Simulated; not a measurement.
# KAsF6 (R-3): the host for defect calculations, part 3 of 3

Before any defect goes in: KAsF6 (R-3) at rest, and how it screens a charge.

Plane-wave PAW DFT, LDA; relaxation of the host's cell and atoms; PAW set soft_1 (the session's first sound run).

So far. Step 3 (Dielectric tensors of the host): The principal values of the electronic dielectric tensor are 2.13, 2.13 and 2.17. The principal values of the static dielectric tensor are 4.62, 4.76 and 4.76.

### 7. Defect free supercell relaxed from displaced atoms

This step: plane-wave PAW DFT, LDA; relaxation of the defect-free supercell from random displacements, a test of the host's stability; PAW set soft_1.

Contents of pristine.rattled/input.yaml:

```yaml
crystal:
  lattice:
    - [7.0796807494, 0.0, 0.0]
    - [-3.5398403747, 6.1311833797, 0.0]
    - [0.0, 0.0, 6.9378140238]
  atoms:
    - { symbol: K, position: [0.0, 0.0, 0.5] }
    - { symbol: K, position: [0.3333333333, 0.6666666667, 0.1666666667] }
    - { symbol: K, position: [0.6666666667, 0.3333333333, 0.8333333333] }
    - { symbol: As, position: [0.0, 0.0, 0.0] }
    - { symbol: As, position: [0.3333333333, 0.6666666667, 0.6666666667] }
    - { symbol: As, position: [0.6666666667, 0.3333333333, 0.3333333333] }
    - { symbol: F, position: [0.1566713595, 0.933415474, 0.1469027731] }
    - { symbol: F, position: [0.4900046928, 0.6000821407, 0.8135694398] }
    - { symbol: F, position: [0.8233380261, 0.2667488074, 0.4802361065] }
    - { symbol: F, position: [0.066584526, 0.2232558854, 0.1469027731] }
    - { symbol: F, position: [0.3999178593, 0.8899225521, 0.8135694398] }
    - { symbol: F, position: [0.7332511926, 0.5565892188, 0.4802361065] }
    - { symbol: F, position: [0.2232558854, 0.1566713595, 0.8530972269] }
    - { symbol: F, position: [0.5565892188, 0.8233380261, 0.5197638935] }
    - { symbol: F, position: [0.8899225521, 0.4900046928, 0.1864305602] }
    - { symbol: F, position: [0.2667488074, 0.4434107812, 0.5197638935] }
    - { symbol: F, position: [0.6000821407, 0.1100774479, 0.1864305602] }
    - { symbol: F, position: [0.933415474, 0.7767441146, 0.8530972269] }
    - { symbol: F, position: [0.1766619739, 0.7332511926, 0.5197638935] }
    - { symbol: F, position: [0.5099953072, 0.3999178593, 0.1864305602] }
    - { symbol: F, position: [0.8433286405, 0.066584526, 0.8530972269] }
    - { symbol: F, position: [0.1100774479, 0.5099953072, 0.8135694398] }
    - { symbol: F, position: [0.4434107812, 0.1766619739, 0.4802361065] }
    - { symbol: F, position: [0.7767441146, 0.8433286405, 0.1469027731] }
basis:
  ecutwfc: 420
  xc_grid: 2
hamiltonian:
  xc: lda
  pseudopotentials: { kind: paw, paw: { folder: soft_1 }, xc_functional: pbe }
kpoints:
  mp_grid: { grid: [1, 1, 1], shift: [0.25, 0.25, 0.25] }
scf:
  occupations: { method: fermi_dirac, width: 0.01 }
  max_iter: 80
output:
  forces: true
relax:
  f_tol: 0.01
  max_steps: 120
  random_displacement: { amplitude: 0.08, seed: 733 }
checkpoint:
  write: "../pristine.rattled.run"
  compress: false
  write_wavefunctions: false
  write_every: 100000
```

On the command line:

```
$ dft run input.yaml --threads 4 --pin off --max-ram 15073MiB --backend cpu --events-out ev --progress --plain --runs-dir out
```

Numbers of over 12 decimals in the logs are rounded to 6 here.

What it wrote:

```text
[...]
Crystal: 24 atoms, lattice volume = 301.148 Å³
Basis set: ecut = 420 eV, 5897 PW (Γ), exchange–correlation on 96×96×96 points (8 copies of the dense FFT grid, shifted against one another)
Bands: 123, of which v1, the nominal top of the filled ones, is band 99 counted from 1 (98 counted from 0)
Symmetry: 1 space group operations
k-points: 1
[...]
SCF iter   1: F=—  HF=-33116.253749 eV  |F-HF|=—  |Δ(HF+E_count)|=         —  Δρ=1.02e-1  dr2=2.41e1  ethr=3.10e-3  ⟨swp⟩=7.0  Hψ=517  notcnv=0
[...]
SCF iter  10: F=-33104.650054 eV  HF=-33104.650055 eV  |F-HF|=6.45e-7  |Δ(HF+E_count)|=   4.81e-6  Δρ=2.49e-5  dr2=1.38e-6  ethr=1.26e-9  ⟨swp⟩=3.0  Hψ=505  notcnv=0
SCF 1 converged in 10 iterations: F = -33104.650054 eV  dr2 = 1.38e-6
[...]
relax step   1: F+E_penalty+E_count = -33104.65005417 eV  Δ(F+E_penalty+E_count) = +0.000e0 eV  max|allowed force component| = 6.340e0 eV/Å  Δτ_max = 0.0000 Å  (10 SCF iters, dr2 threshold 2.50e-6 eV, accepted)
[...]
relax step   2: F+E_penalty+E_count = -33105.54091083 eV  Δ(F+E_penalty+E_count) = -8.909e-1 eV  max|allowed force component| = 3.779e0 eV/Å  Δτ_max = 0.1107 Å  (7 SCF iters, dr2 threshold 1.00e-4 eV, accepted)
relax step   3: F+E_penalty+E_count = -33105.99892884 eV  Δ(F+E_penalty+E_count) = -4.580e-1 eV  max|allowed force component| = 3.604e-2 eV/Å  Δτ_max = 0.1245 Å  (7 SCF iters, dr2 threshold 1.00e-4 eV, accepted)
relax step   4: F+E_penalty+E_count = -33105.99893079 eV  Δ(F+E_penalty+E_count) = -1.946e-6 eV  max|allowed force component| = 3.424e-2 eV/Å  Δτ_max = 0.0000 Å  (4 SCF iters, accepted)
SCF iter   1: F=—  HF=-33106.001077 eV  |F-HF|=—  |Δ(HF+E_count)|=         —  Δρ=3.15e-3  dr2=6.95e-3  ethr=9.64e-5  ⟨swp⟩=3.0  Hψ=210  notcnv=0  defer=18
[...]
SCF iter   7: F=-33105.999848 eV  HF=-33105.999848 eV  |F-HF|=9.17e-9  |Δ(HF+E_count)|=   6.71e-8  Δρ=3.75e-6  dr2=3.86e-8  ethr=5.05e-11  ⟨swp⟩=4.0  Hψ=375  notcnv=0
SCF 5 converged in 7 iterations: F = -33105.999848 eV  dr2 = 3.86e-8
relax step   5: F+E_penalty+E_count = -33105.99984827 eV  Δ(F+E_penalty+E_count) = -9.175e-4 eV  max|allowed force component| = 6.040e-3 eV/Å  Δτ_max = 0.0169 Å  (7 SCF iters, accepted)
SCF converged after 7 iterations
Free energy (F): -33105.999848 eV
[...]
Internal energy: -33105.999848 eV  (E = F + TS)
E sigma→0 (E₀):  -33105.999848 eV
Fermi energy:    4.474237 eV
[...]
--- Forces (eV/Å), atoms counted from 1 ---
  atom   1  K      0.00037180    -0.00032139     0.00052629
  atom   2  K     -0.00075428     0.00067696    -0.00087392
  atom   3  K      0.00016153    -0.00004422     0.00092346
  atom   4  As    -0.00036994    -0.00085520     0.00112772
  atom   5  As     0.00014878     0.00086679    -0.00250839
  atom   6  As     0.00046310     0.00118362     0.00129089
  atom   7  F      0.00042314     0.00104566     0.00165421
  atom   8  F      0.00152329     0.00156388    -0.00113273
  atom   9  F      0.00239804     0.00125664    -0.00021922
  atom  10  F     -0.00106663    -0.00540453     0.00167003
  atom  11  F     -0.00079639    -0.00554524    -0.00085868
  atom  12  F      0.00032509    -0.00603900     0.00231464
  atom  13  F      0.00016387    -0.00596912     0.00031517
  atom  14  F     -0.00015248    -0.00368204     0.00216506
  atom  15  F     -0.00032754    -0.00459233     0.00073645
  atom  16  F      0.00029047     0.00546604    -0.00048328
  atom  17  F     -0.00053800     0.00518475    -0.00086046
  atom  18  F      0.00155783     0.00532137    -0.00068421
  atom  19  F     -0.00089712    -0.00073958    -0.00061634
  atom  20  F     -0.00228145    -0.00041091     0.00071047
  atom  21  F     -0.00142551    -0.00197048    -0.00162737
  atom  22  F      0.00055381     0.00377231    -0.00374732
  atom  23  F      0.00131294     0.00456144     0.00003951
  atom  24  F     -0.00109686     0.00469951     0.00015930
  max |Σ_I F_I| component: 2.49e-5 eV/Å
--- Relaxed structure (5 steps of the walk, 5 accepted, 0 SCFs on fresh bases) ---
  F+E_penalty+E_count = -33105.99984827 eV   max|allowed force component| = 6.040e-3 eV/Å
  atoms:
    - { symbol: K, position: [-0.000654, -0.000122, 0.501416] }
    - { symbol: K, position: [0.333149, 0.666482, 0.168701] }
    - { symbol: K, position: [0.666312, 0.333421, 0.834680] }
    - { symbol: As, position: [-0.000184, 3.885994675261158e-5, 0.001417] }
    - { symbol: As, position: [0.332794, 0.666628, 0.668732] }
    - { symbol: As, position: [0.666184, 0.333142, 0.334682] }
    - { symbol: F, position: [0.155143, 0.931401, 0.148042] }
    - { symbol: F, position: [0.488217, 0.598324, 0.815586] }
    - { symbol: F, position: [0.821143, 0.264848, 0.482205] }
    - { symbol: F, position: [0.068135, 0.223415, 0.148747] }
    - { symbol: F, position: [0.401316, 0.890396, 0.815560] }
    - { symbol: F, position: [0.734020, 0.556799, 0.481474] }
    - { symbol: F, position: [0.223516, 0.155542, 0.854630] }
    - { symbol: F, position: [0.556412, 0.821749, 0.521677] }
    - { symbol: F, position: [0.890309, 0.488461, 0.188274] }
    - { symbol: F, position: [0.264362, 0.442897, 0.521840] }
    - { symbol: F, position: [0.598392, 0.109523, 0.187891] }
    - { symbol: F, position: [0.931393, 0.776624, 0.854118] }
    - { symbol: F, position: [0.177349, 0.734883, 0.521849] }
    - { symbol: F, position: [0.511215, 0.401448, 0.187205] }
    - { symbol: F, position: [0.844493, 0.068686, 0.854795] }
    - { symbol: F, position: [0.109210, 0.511542, 0.815787] }
    - { symbol: F, position: [0.442049, 0.177852, 0.481099] }
    - { symbol: F, position: [0.776100, 0.844516, 0.148214] }
```

Elapsed: 6 s, on 4 threads of Arm Neoverse V2, shared host; peak memory 0.5 GiB; 21 s of CPU time.

The steps of the relaxation:

| step | energy less that of the first step (eV) | largest force component (eV/Å) |
| --- | --- | --- |
| 1 | 0.0000 | 6.3401 |
| 2 | -0.8909 | 3.7787 |
| 3 | -1.3489 | 0.0360 |
| 4 | -1.3489 | 0.0342 |
| 5 | -1.3498 | 0.0060 |

The atoms that moved most (Å, from the sites as typed, ahead of the random displacement, the mean shift of all atoms taken out):

| atom | dx | dy | dz | length |
| --- | --- | --- | --- | --- |
| F23 | -0.011 | 0.008 | -0.005 | 0.015 |
| F15 | 0.011 | -0.009 | 0.002 | 0.014 |
| F22 | -0.009 | 0.010 | 0.004 | 0.014 |
| F21 | 0.003 | 0.013 | 0.001 | 0.014 |
| F10 | 0.013 | 0.001 | 0.002 | 0.013 |
| F16 | -0.012 | -0.003 | 0.003 | 0.013 |
| F9 | -0.006 | -0.011 | 0.002 | 0.013 |
| F20 | 0.006 | 0.010 | -0.006 | 0.013 |

The relaxed structure:

```xyz
24
Lattice="7.0797 0.0000 0.0000 -3.5398 6.1312 0.0000 0.0000 0.0000 6.9378" Properties=species:S:1:pos:R:3 pbc="T T T"
K    -0.0042   -0.0007    3.4787
K    -0.0007    4.0863    1.1704
K     3.5370    2.0443    5.7909
As   -0.0014    0.0002    0.0098
As   -0.0037    4.0872    4.6395
As    3.5371    2.0426    2.3220
F    -2.1986    5.7106    1.0271
F     1.3385    3.6684    5.6584
F     4.8759    1.6238    3.3454
F    -0.3085    1.3698    1.0320
F    -0.3107    5.4592    5.6582
F     3.2256    3.4138    3.3404
F     1.0318    0.9537    5.9293
F     1.0304    5.0383    3.6193
F     4.5740    2.9948    1.3062
F     0.3038    2.7155    3.6204
F     3.8487    0.6715    1.3036
F     3.8448    4.7616    5.9257
F    -1.3458    4.5057    3.6205
F     2.1982    2.4614    1.2988
F     5.7356    0.4211    5.9304
F    -1.0376    3.1364    5.6598
F     2.5000    1.0904    3.3378
F     2.5051    5.1779    1.0283
```

The relaxation ends 56 meV an atom lower than the displaced start, with a largest force component of 0.0060 eV/Å.

### 8. Results

```
primitive cell vectors, lengths                                      : 4.696, 4.696, 4.696 Å
electronic dielectric constant                                       : principal values (2.13, 2.13, 2.17)
static dielectric constant                                           : principal values (4.62, 4.76, 4.76)
gap on the k-mesh of the response run (PBEsol)                       : 5.72 eV
supercell relaxed in its symmetry less the displaced and relaxed one : 0.000 eV
energy an atom at one point at (¼, ¼, ¼) less that on the dense mesh : -0.002 eV
```

What this shows: Step 7: The energy fell by 1.350 eV from the randomly displaced start; against the sites as typed, F23 ends farthest off, by 0.01 Å, once the mean shift is taken out. The displaced cell ends within 0.01 eV of the symmetric one relaxed in its symmetry, so no lower structure shows in this supercell. The k-mesh can miss the band edges, so this gap is an upper bound at this level. All at zero temperature.

[Logs are printed without paths, hosts, clocks, repeated set-up lines and the standing remarks that a program may print on its own settings, such as how far it seeks lower states.]

[Hosts, paths, dates, database ids (printed as entryN), source tags and the programs' standing remarks are cut or masked in the printed files.]

[Runs of the host that timed out are not shown.]

[For some hosts the program warned that the k-mesh of the response run may be too coarse for force constants and the static dielectric constant; such warnings are not always shown.]
